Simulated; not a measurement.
## Ba2HN: optical spectrum from first principles

Wanted: where Ba2HN starts to absorb, how strongly, and its refractive index.

Calculated with an electronic-structure code; DFT, PBEsol, plane-wave PAW, default files, scalar-relativistic, independent-particle optical response without local fields.

### Step 1. The structure

It takes space group R-3m (No. 166, trigonal). The conventional cell has a = 4.026 Å, b = 4.026 Å, c = 20.493 Å, α = 90.00°, β = 90.00°, γ = 120.00°. Ba has 3 N at 2.77 Å and 3 H at 3.01 Å nearest. N has 6 Ba at 2.77 Å nearest. H has 6 Ba at 3.01 Å nearest. Farther neighbours and most contacts between anions are not listed.

### Step 2. Ground state and bands

The self-consistent density comes first; it also tells whether there is a gap, which decides the occupations and the need for a Drude term.

This step: DFT, PBEsol, plane-wave PAW, default files, scalar-relativistic, ground state.

Input file input.yaml:

```yaml
crystal:
  lattice:
    - [2.013, 1.1622060919, 6.831]
    - [-2.013, 1.1622060919, 6.831]
    - [0.0, -2.3244121838, 6.831]
  atoms:
    - { symbol: Ba, position: [0.75996, 0.75996, 0.75996] }
    - { symbol: Ba, position: [0.24004, 0.24004, 0.24004] }
    - { symbol: "N", position: [0.5, 0.5, 0.5] }
    - { symbol: H, position: [0.0, 0.0, 0.0] }
kpoints:
  mp_grid: { grid: [7, 7, 7] }
  band_path:
    path:
      - [[0.0, 0.0, 0.0], [0.5, 0.0, 0.0], [0.5, 0.18596441, -0.18596441]]
      - [[0.81403559, 0.5, 0.18596441], [0.5, 0.5, 0.5], [0.0, 0.0, 0.0], [0.3429822, 0.0, -0.3429822]]
      - [[0.6570178, 0.3429822, 0.0], [0.5, 0.5, 0.0], [0.6570178, 0.6570178, 0.18596441], [0.5, 0.5, 0.5]]
      - [[0.5, 0.0, 0.0], [0.81403559, 0.3429822, 0.3429822]]
    npoints: 5
scf:
  occupations: { method: fermi_dirac, width: 0.05 }
  n_extra_bands: 8
hamiltonian:
  xc: pbesol
  pseudopotentials: { kind: paw }
output:
  forces: true
  stress: true
  populations: true
  write_bands: true
```

On the command line:

```bash
dft run input.yaml --threads 4 --pin off --max-ram 8192MiB --backend cpu --events-out ev --progress --plain --runs-dir out
```

Numbers of over 12 decimals in the logs are rounded to 6 here.

What it wrote:

```text
basis.fft_grid_basis auto: the FFT boxes are laid along the combinations [[1, 0, -1], [0, 1, -1], [0, 0, 1]] of the cell's own vectors, 4.026, 4.026 and 7.216 Å long. The dense box has 27×27×50 points. Along the cell's own vectors, as sized, it would have 50×50×50, 3.43 times as many. Of the 12 symmetry operations that the crystal satisfies within crystal.symmetry.tolerance (time reversal apart; of a slab, those that [...]
scf.n_extra_bands = 8 over 13 filled bands (N_el = 26.0): the run solves 21 bands
Engine: dft, x86_64-unknown-linux-gnu
Pseudopotentials: kind: paw
Pseudopotential: Ba, paw, valence charge 10, recommended cutoff 420 eV (normal), Ba.paw
Pseudopotential: N, paw, valence charge 5, recommended cutoff 420 eV (normal), N.paw
Pseudopotential: H, paw, valence charge 1, recommended cutoff 420 eV (normal), H.paw
Functional definition: PBEsol
  exchange = pbesol_x
  correlation = pbesol_c
Crystal: 4 atoms, lattice volume = 95.888 Å³
Basis set: ecut = 420 eV, 1895 PW (Γ), FFT grids on a1−a3, a2−a3, a3, exchange–correlation on 54×54×100 points (8 copies of the dense FFT grid, shifted against one another)
Bands: 21, of which v1, the nominal top of the filled ones, is band 13 counted from 1 (12 counted from 0)
Symmetry: 12 space group operations
Space group: R-3m (ITA 166), of the structure as read, at distance tolerance 4.6e-5 Å
k-points: 44 of 343
Non-local potential: Ba, projectors of the file, l = 0: 3, l = 1: 2, l = 2: 2, l = 3: 2
Non-local potential: N, projectors of the file, l = 0: 2, l = 1: 2, l = 2: 1
Non-local potential: H, projectors of the file, l = 0: 2, l = 1: 1
PAW form: soft (Blöchl's): semilocal exchange-correlation on the pseudo side does not see the compensation charge
PAW frozen core: Ba, regenerated for the run's functional, and the local potential with it (the file was generated under x = pbe(κ = 0.804, μ = 0.219515), c = pbe(β = 0.066725))
PAW frozen core: N, regenerated for the run's functional, and the local potential with it (the file was generated under x = pbe(κ = 0.804, μ = 0.219515), c = pbe(β = 0.066725))
PAW one-centre angular grid: Ba, 194 points (default); XC on 64 Gauss nodes
PAW one-centre angular grid: N, 110 points (default); XC on 64 Gauss nodes
PAW one-centre angular grid: H, 110 points (default); XC on 64 Gauss nodes
Initial density: superposition of atomic densities (neutral atoms: chi_scale 0, normalization atom), corrected by the library's trained network
Initial wavefunctions: pseudopotential atomic-orbital guess
Functional: x = pbesol(κ = 0.804, μ = 0.123457), c = pbesol(β = 0.046)
SCF iter   1: F=—  HF=-12121.647183 eV  |F-HF|=—  |Δ(HF+E_count)|=         —  Δρ=9.18e-3  dr2=1.08e-1  ethr=1.77e-3  ⟨swp⟩=7.3  Hψ=5809  notcnv=0  defer=23
preconditioner: auto → Resta (q_TF=auto, 2.195 Å⁻¹)  ε∞=3.1  [insulator: Δε(μ)=0.993 eV  Ē_g=12.137 eV  σ=0.050 eV  W_gap=1.00  n_scr=22 (ndim 8)  ℏωp=17.8 eV  f_vac=0.000  D(μ)=0.00/eV (n_scr^D=0)  ε∞_Penn≈3.1]
SCF iter   2: F=—  HF=-12121.631038 eV  |F-HF|=—  |Δ(HF+E_count)|=   1.61e-2  Δρ=2.91e-3  dr2=1.28e-2  ethr=4.14e-4  ⟨swp⟩=2.0  Hψ=1547  notcnv=0  defer=91
SCF iter   3: F=—  HF=-12121.629700 eV  |F-HF|=—  |Δ(HF+E_count)|=   1.34e-3  Δρ=6.14e-4  dr2=3.35e-4  ethr=4.94e-5  ⟨swp⟩=2.0  Hψ=961  notcnv=0  defer=94
SCF iter   4: F=—  HF=-12121.629744 eV  |F-HF|=—  |Δ(HF+E_count)|=   4.41e-5  Δρ=1.99e-4  dr2=6.27e-5  ethr=1.29e-6  ⟨swp⟩=2.9  Hψ=1339  notcnv=0  defer=94
SCF iter   5: F=—  HF=-12121.629762 eV  |F-HF|=—  |Δ(HF+E_count)|=   1.86e-5  Δρ=3.81e-5  dr2=1.85e-6  ethr=2.41e-7  ⟨swp⟩=3.0  Hψ=1333  notcnv=0  defer=94
SCF iter   6: F=-12121.629764 eV  HF=-12121.629764 eV  |F-HF|=1.97e-9  |Δ(HF+E_count)|=   1.49e-6  Δρ=7.32e-6  dr2=6.86e-8  ethr=3.85e-10  ⟨swp⟩=9.5  Hψ=6147  notcnv=0
SCF 1 converged in 6 iterations: F = -12121.629764 eV  dr2 = 6.86e-8
  greatest PAW one-centre occupation: 0.956 electrons in one spin orbital (limit 2), on the Ba atom at site 1 (counted from 0), in its partial waves of l = 0
NSCF: frozen V_eff on 49 k-points
SCF converged after 6 iterations
Free energy (F): -12121.629764 eV
Harris-Foulkes:  -12121.629764 eV  (|F-HF|=1.97e-9)
Internal energy: -12121.629762 eV  (E = F + TS)
E sigma→0 (E₀):  -12121.629763 eV
Entropy (-TS):   -0.000002 eV (-0.001 meV/atom)
Fermi energy:    8.184987 eV
--- Per-component energies (eV) ---
  E_band       = -82.699365
  E_kinetic    = 477.755996
  E_local      = -902.097914  (includes V_loc(G=0)·N_el)
  E_nonlocal   = 164.129919
  E_hartree    = 314.677503
  E_xc         = -402.419580
  E_vxc        = -359.212409  (∫ρ·V_xc dr)
  E_paw        = -10403.090619  (= ΣΔE_a)
  E_vpaw       = -92.624083  (= ΣTr[D̂ρ^β])
  E_aug_tail   = -0.000960  (compensation charges beyond the density's cutoff)
  E_ewald      = -1370.915073
  E_core_change = 0.330965  (= ΣΔE_core)
  E_smearing   = -0.000002  (= −TS)
  E_closure    = -0.000000  (closes the sum)
  Σ components = -12121.629764   (vs F -12121.629764, Δ=0.00e0)
--- Forces (eV/Å), atoms counted from 1 ---
  atom   1  Ba     0.00000000     0.00000000     0.21590593
  atom   2  Ba     0.00000000    -0.00000000    -0.21590593
  atom   3  N      0.00000000     0.00000000     0.00000000
  atom   4  H     -0.00000000    -0.00000000    -0.00000000
  max |Σ_I F_I| component: 5.55e-17 eV/Å
--- Stress (GPa, compression-positive) ---
       -2.037361       0.000000       0.000000
        0.000000      -2.037361      -0.000000
        0.000000      -0.000000      -1.568865
  P = ⅓ Tr σ = -1.8812 GPa (-18.812 kbar)
--- Band table (eV; the first three rows and the last of 44) ---
  k-point 0: bands = [... 9 lower, 4.7330, 6.0798, 6.9494, 6.9494, 10.7190, 10.8722, 11.1704, 11.1704, ... 4 higher]
  k-point 1: bands = [... 9 lower, 4.7283, 6.3918, 7.0411, 7.1637, 10.1599, 10.6963, 11.0498, 11.3754, ... 4 higher]
  k-point 2: bands = [... 9 lower, 4.9622, 6.8486, 7.1963, 7.1994, 9.5111, 10.2213, 10.9455, 11.8288, ... 4 higher]
  k-point 43: bands = [... 9 lower, 4.8198, 6.7467, 6.9186, 7.0493, 9.6825, 9.9622, 11.1406, 11.6832, ... 4 higher]
--- Löwdin populations: 4 sites ---
  site symbol       q [e]
     0     Ba      8.4518
     1     Ba      8.4518
     2      N      6.6655
     3      H      1.6151
  spilling = 0.031380 (of n_electrons = 26.000000)
```

Wall time 5.7 s (4 threads of Intel Xeon at 2.50GHz (Skylake/Cascade Lake), shared host); peak memory 0.45 GiB; 19 s of CPU time.

This step gave:

| Item | Value |
| --- | --- |
| free energy | -12121.6298 eV |
| Fermi energy | 8.185 eV |
| gap by band count | 1.140 eV |
| electrons | 26 |
| symmetry operations | 12 |
| pressure | -1.881 GPa |
| volume | 95.89 Å³ |
| gap on the path | 0.9970 eV |
| least direct gap on the path | 1.302 eV |

There is a gap, 1.00 eV on the path, so no carriers' term is needed. The cell is left with a pressure of -1.9 GPa and forces up to 0.22 eV/Å, as it stands unrelaxed at this level.

The electronic bands at the labelled points (eV, zero at the Fermi level; v1 is the highest filled band, c1 the lowest empty one):

```tsv
point	v4	v3	v2	v1	c1	c2	c3	c4
Γ	-3.45	-2.10	-1.24	-1.24	2.53	2.69	2.98	2.98
0.60 of the way	-3.19	-1.32	-0.98	-0.97	1.27	2.03	2.76	3.63
L	-3.06	-1.34	-0.90	-0.56	0.76	1.91	2.58	3.77
0.60 of the way	-2.90	-1.11	-1.03	-0.67	1.30	2.03	2.04	3.52
B1	-3.00	-1.04	-0.86	-0.71	1.28	1.62	2.76	2.96
jump to B	-3.00	-1.04	-0.86	-0.71	1.28	1.62	2.76	2.96
0.40 of the way	-3.20	-1.15	-1.15	-0.69	1.09	1.51	2.78	3.15
Z	-3.54	-1.47	-1.21	-1.21	1.03	2.76	3.12	3.12
0.60 of the way	-3.49	-1.91	-1.23	-1.23	1.86	2.82	3.05	3.05
Γ	-3.45	-2.10	-1.24	-1.24	2.53	2.69	2.98	2.98
0.40 of the way	-3.36	-1.45	-1.00	-0.92	1.66	2.04	2.54	3.27
X	-2.98	-1.06	-0.81	-0.77	1.29	1.69	2.74	2.96
jump to Q	-2.98	-1.06	-0.81	-0.77	1.29	1.69	2.74	2.96
0.40 of the way	-3.00	-1.40	-0.80	-0.73	0.88	1.74	3.09	3.16
F	-2.86	-1.82	-0.98	-0.85	0.47	1.93	3.38	4.17
0.40 of the way	-2.87	-1.80	-0.98	-0.83	0.48	1.91	3.35	4.17
P1	-2.92	-1.72	-0.96	-0.74	0.56	1.81	3.24	4.20
0.60 of the way	-3.29	-1.40	-1.22	-1.09	1.34	1.86	2.73	3.76
Z	-3.54	-1.47	-1.21	-1.21	1.03	2.76	3.12	3.12
jump to L	-3.06	-1.34	-0.90	-0.56	0.76	1.91	2.58	3.77
0.60 of the way	-2.99	-1.53	-0.93	-0.64	0.70	1.75	2.96	4.15
P	-2.92	-1.72	-0.96	-0.74	0.56	1.81	3.24	4.20
```

### Step 3. Spectrum

With the density converged, the vertical transitions are summed over the zone.

This step: DFT, PBEsol, plane-wave PAW, default files, scalar-relativistic, independent-particle optical response without local fields.

input.yaml, the sections that differ from step 2:

```yaml
kpoints:
  mp_grid: { grid: [7, 7, 7] }
scf:
  occupations: { method: fixed }
output:
  optics:
    e_range: [0, 14]
    de: 0.05
    sigma: 0.1
    nscf_kmesh: { grid: [8, 8, 8] }
    bands: { spectra_wanted_up_to: 14 }
# crystal, hamiltonian: as in step 2
```

What it wrote:

```text
[...]
Crystal: 4 atoms, lattice volume = 95.888 Å³
Basis set: ecut = 420 eV, 1895 PW (Γ), FFT grids on a1−a3, a2−a3, a3
Bands: 17, of which v1, the nominal top of the filled ones, is band 13 counted from 1 (12 counted from 0)
[... 1 set-up line as in the run before ...]
[...]
k-points: 44 of 343
[...]
SCF iter   1: F=—  HF=-12121.647846 eV  |F-HF|=—  |Δ(HF+E_count)|=         —  Δρ=9.27e-3  dr2=1.11e-1  ethr=1.77e-3  ⟨swp⟩=4.9  Hψ=3643  notcnv=0  defer=83
[...]
SCF iter  10: F=-12121.629769 eV  HF=-12121.629769 eV  |F-HF|=3.64e-12  |Δ(HF+E_count)|=  1.64e-11  Δρ=2.14e-8  dr2=5.18e-13  ethr=1.00e-12  ⟨swp⟩=4.5  Hψ=2851  notcnv=0
SCF 1 converged in 10 iterations: F = -12121.629769 eV  dr2 = 5.18e-13
[...]
NSCF: frozen V_eff on 65 k-points
[...]
output.optics: what the bands over the 56 summed would add to eps1, eps2 and the energy-loss function is held between a lower and an upper bound (7 Lanczos steps). eps1, eps2 and their loss function (loss_summed_bands) are given on every row as the summed bands alone make them. Along an axis, on a row where the two bounds hold the loss function to about 1 % of the greater of itself and 0.5 % of |1/eps|, its cell (loss_completed) is given, with the completed eps1 and eps2 that it is formed of (a cell that is left empty reads nan in the table and null in the record). The two bounds hold it so along every axis on all 281 rows up to 14.000 eV. [rest of the remark cut]
SCF converged after 10 iterations
Free energy (F): -12121.629769 eV
[...]
Internal energy: -12121.629769 eV  (E = F + TS)
E sigma→0 (E₀):  -12121.629769 eV
Fermi energy:    7.579657 eV
[...]
--- Band table (eV; the first three rows and the last of 44) ---
  k-point 0: bands = [... 9 lower, 4.7328, 6.0799, 6.9495, 6.9495, 10.7190, 10.8722, 11.1704, 11.1704]
  k-point 1: bands = [... 9 lower, 4.7282, 6.3919, 7.0412, 7.1638, 10.1599, 10.6962, 11.0498, 11.3754]
  k-point 2: bands = [... 9 lower, 4.9621, 6.8487, 7.1964, 7.1995, 9.5110, 10.2212, 10.9455, 11.8288]
  k-point 43: bands = [... 9 lower, 4.8197, 6.7468, 6.9187, 7.0494, 9.6824, 9.9621, 11.1406, 11.6832]
```

Elapsed: 2.2 min, on 4 threads; peak memory 1.5 GiB.

This step gave:

```
electronic dielectric constant ε∞, mean over x, y and z (by symmetry where fewer were run)                                                          : 7.565
absorption onset, first axis (α over 10⁴ cm⁻¹, or the direct gap if that lies higher)                                                               : 1.316 eV
main peak of Im epsilon, first axis                                                                                                                 : 3.042 eV
centre of weight of the strongest loss peak in the window                                                                                           : 10.37 eV
photocurrent from vertical transitions in a film 500 nm thick on a perfect mirror (two passes), AM1.5G, no front reflection, all carriers collected : 34.67 mA/cm²
least direct gap on the mesh                                                                                                                        : 1.316 eV
bands summed                                                                                                                                        : 56
spectra valid up to                                                                                                                                 : 20.91 eV
program's estimate of the k-sum error in Im epsilon                                                                                                 : 0.3 %
electrons in the f-sum                                                                                                                              : 23.37
```

The Im ε has structure finer than the step of the table below, so its rows give means over 0.5 eV, whole bins alone (the curve runs from 0 to 14 eV). Peaks (eV: height): E ∥ x or y 2.30: 7.91, 3.05: 7.97, 3.80: 6.51, 4.70: 7.52, 13.60: 3.26; E ∥ z 2.30: 14.8, 3.15: 8.29, 5.55: 5.79.

Table of Im ε by photon energy; means over each step:

```tsv
photon energy (eV)	E ∥ x or y	E ∥ z
0.5	0	0
1.0	0.0158	0.0224
1.5	1.53	0.941
2.0	4.70	5.02
2.5	7.24	10.9
3.0	7.19	7.06
3.5	5.87	5.08
4.0	5.09	2.71
4.5	5.85	2.91
5.0	5.85	3.75
5.5	4.76	5.29
6.0	3.96	5.33
6.5	3.10	5.00
7.0	3.24	5.10
7.5	3.24	4.36
8.0	2.63	2.46
8.5	1.83	1.25
9.0	1.54	1.22
9.5	2.04	1.55
10.0	1.32	0.962
10.5	0.750	0.397
11.0	0.533	0.394
11.5	0.694	0.472
12.0	0.908	0.603
12.5	0.587	0.648
13.0	0.995	0.762
13.5	3.05	1.95
```

Re ε against photon energy:

```tsv
photon energy (eV)	E ∥ x or y	E ∥ z
0.0	7.56	7.58
0.5	7.74	7.76
1.0	8.46	8.48
1.5	10.4	9.78
2.0	10.8	14.7
2.5	6.76	2.14
3.0	5.38	4.48
3.5	3.99	0.623
4.0	2.08	1.75
4.5	4.24	3.63
5.0	1.13	4.14
5.5	1.10	3.66
6.0	0.0660	1.98
6.5	0.567	1.66
7.0	0.998	0.245
7.5	0.182	-1.62
8.0	-0.0793	-1.61
8.5	0.0334	-0.449
9.0	0.549	0.197
9.5	0.320	0.325
10.0	-0.143	-0.109
10.5	0.277	0.469
11.0	0.951	1.02
11.5	1.35	1.43
12.0	1.67	1.65
12.5	1.74	1.88
13.0	3.13	2.74
13.5	2.25	2.83
14.0	1.01	2.55
```

The reflectivity at normal incidence has structure finer than the step of the table below, so its rows give means over 0.5 eV, whole bins alone (the curve runs from 0 to 14 eV). Peaks (eV: height): E ∥ x or y 2.25: 33.6, 4.75: 32.6, 8.25: 24.9, 10.00: 20.4, 13.65: 17.7; E ∥ z 2.35: 43.4, 3.25: 35.0, 8.20: 44.2, 10.05: 20.9.

Table of reflectivity at normal incidence by photon energy; means over each step:

```tsv
photon energy (eV)	E ∥ x or y (%)	E ∥ z (%)
0.5	22.2	22.3
1.0	24.0	24.1
1.5	27.9	27.2
2.0	31.0	35.6
2.5	31.0	38.2
3.0	30.3	30.2
3.5	26.5	27.6
4.0	24.4	14.9
4.5	26.5	16.3
5.0	29.8	19.7
5.5	26.5	25.0
6.0	26.6	26.5
6.5	20.5	25.6
7.0	19.7	29.8
7.5	23.4	37.8
8.0	23.2	41.1
8.5	19.6	29.1
9.0	11.7	14.2
9.5	16.3	15.1
10.0	18.1	18.7
10.5	7.71	5.01
11.0	1.81	0.965
11.5	2.55	1.67
12.0	3.96	2.73
12.5	3.06	3.72
13.0	8.67	6.72
13.5	16.5	11.4
```

Values under 1 per cm are given as 1. Table of absorption coefficient by photon energy:

```tsv
photon energy (eV)	E ∥ x or y (1/cm)	E ∥ z (1/cm)
0.000	1	1
0.500	1	1
1.000	1	1
1.500	34407	24284
2.000	1.3e5	72798
2.500	3.2e5	5.3e5
3.000	4.4e5	4.1e5
3.500	4.5e5	5.2e5
4.000	5.1e5	3.4e5
4.500	5.4e5	3.4e5
5.000	7.7e5	4.6e5
5.500	7.5e5	7.0e5
6.000	8.5e5	8.6e5
6.500	7.5e5	8.8e5
7.000	7.8e5	1.0e6
7.500	9.4e5	1.3e6
8.000	9.4e5	1.2e6
8.500	7.9e5	8.0e5
9.000	6.3e5	6.5e5
9.500	9.5e5	8.2e5
10.000	8.9e5	7.7e5
10.500	6.2e5	2.8e5
11.000	2.8e5	2.1e5
11.500	3.5e5	2.2e5
12.000	4.4e5	2.9e5
12.500	2.6e5	3.1e5
13.000	2.6e5	2.3e5
13.500	1.3e6	7.7e5
14.000	1.2e6	1.2e6
```

The loss function −Im 1/ε at q → 0 has structure finer than the step of the table below, so its rows give means over 0.5 eV, whole bins alone (the curve runs from 0 to 14 eV). Peaks (eV: height): E ∥ x or y 8.90: 0.638, 10.20: 1.16, 10.60: 1.25; E ∥ z 8.90: 0.839, 10.20: 1.71.

Table of loss function −Im 1/ε at q → 0 by energy loss; means over each step:

```tsv
energy loss (eV)	E ∥ x or y	E ∥ z
0.5	0	0
1.0	1.8e-4	2.6e-4
1.5	0.0136	0.00918
2.0	0.0335	0.0176
2.5	0.0708	0.0884
3.0	0.0956	0.111
3.5	0.119	0.199
4.0	0.153	0.232
4.5	0.116	0.133
5.0	0.167	0.125
5.5	0.202	0.127
6.0	0.256	0.168
6.5	0.311	0.181
7.0	0.285	0.196
7.5	0.307	0.210
8.0	0.380	0.294
8.5	0.546	0.676
9.0	0.567	0.787
9.5	0.466	0.615
10.0	0.800	1.11
10.5	0.970	1.01
11.0	0.439	0.327
11.5	0.291	0.212
12.0	0.278	0.196
12.5	0.187	0.158
13.0	0.0864	0.0958
13.5	0.210	0.162
```

From ε follow the optical constants at some laser and lamp lines:

```tsv
wavelength (nm)	n xy	k xy	R (%) xy	1/α xy	n z	k z	R (%) z	1/α z
1064	3.01	0.004	25.1	21 µm	3.01	0.006	25.1	14 µm
800	3.25	0.273	28.3	233 nm	3.16	0.157	27.0	405 nm
633	3.32	0.593	30.1	85 nm	3.71	0.297	33.4	170 nm
532	3.13	1.252	32.8	34 nm	3.55	2.086	43.4	20 nm
405	2.60	1.520	31.9	21 nm	2.54	1.481	31.0	22 nm
308	1.91	1.202	23.0	20 nm	1.58	0.793	13.3	31 nm
193	1.36	1.158	21.3	13 nm	1.86	1.306	24.7	12 nm
```

Rows near the edge hang on the gap, which this functional as a rule makes too small, and phonon-assisted absorption is left out.

In reflection the computed colour is faintly yellow-green: x = 0.317, y = 0.352, luminous reflectivity 35 %.

The f-sum over the summed bands holds 23.4 of the cell's 26 electrons outside the frozen cores, 16 of which lie in bands more than 12 eV below the Fermi level, whose transitions come at higher energies. Up to 14 eV the strength has a mean oscillator energy of 5.0 eV, well above the main peak, so higher transitions carry much of it.

### Step 4. Summary of results

- gap on the path: 0.997 eV
- least direct gap on the path: 1.30 eV
- electronic dielectric constant ε∞, mean over x, y and z (by symmetry where fewer were run) (independent particles): 7.56
- absorption onset, first axis (α over 10⁴ cm⁻¹, or the direct gap if that lies higher): 1.32 eV
- main peak of Im epsilon, first axis: 3.04 eV
- centre of weight of the strongest loss peak in the window, first axis: 10.4 eV
- photocurrent from vertical transitions in a film 500 nm thick on a perfect mirror (two passes), AM1.5G, no front reflection, all carriers collected: 34.7 mA/cm²

**Reading.** At this level (PBEsol, independent particles) Ba2HN has a mean ε∞ = 7.56 and n = 2.84 at 1550 nm (E ∥ x); absorption sets in near 1.3 eV, and Im ε peaks at 3.0 eV (E ∥ x). The gap is indirect (1.00 eV), so absorption without phonons can begin only at the direct gap of 1.30 eV. Absorption passes 10⁴ cm⁻¹ from the direct gap on, 1.32 eV, in the infrared, so it absorbs across the visible. The strongest loss structure up to 14 eV has its centre of weight at 10.4 eV; a free-electron gas of the 23.4 electrons in the f-sum would put its plasmon at 18.3 eV. Distinct maxima of Im ε, read by a parabola through the highest points, lie at 2.31 eV (7.9), 3.04 eV (8.0), 3.80 eV (6.5) and 4.71 eV (7.5) for E ∥ x or y. The f-sum over the summed bands holds 23.4 of the cell's 26 electrons outside the frozen cores, 16 of which lie in bands more than 12 eV below the Fermi level, whose transitions come at higher energies. Up to 14 eV the strength has a mean oscillator energy of 5.0 eV, well above the main peak, so higher transitions carry much of it. In reflection the computed colour is faintly yellow-green: x = 0.317, y = 0.352, luminous reflectivity 35 %. Excitons and phonon-assisted transitions are missing, and so are local fields; PBEsol gaps are as a rule too small, which pulls the onset down and ε∞ up. In the base run ε includes the program's bounded estimate of what the bands above those summed add. Spin-orbit coupling is left out although heavy atoms are present.

[Logs are printed without paths, hosts, clocks, repeated set-up lines and the standing remarks that a program may print on its own settings, such as how far it seeks lower states.]

[Hosts, paths, dates, database ids (printed as entryN), source tags and the programs' standing remarks are cut or masked in the printed files.]
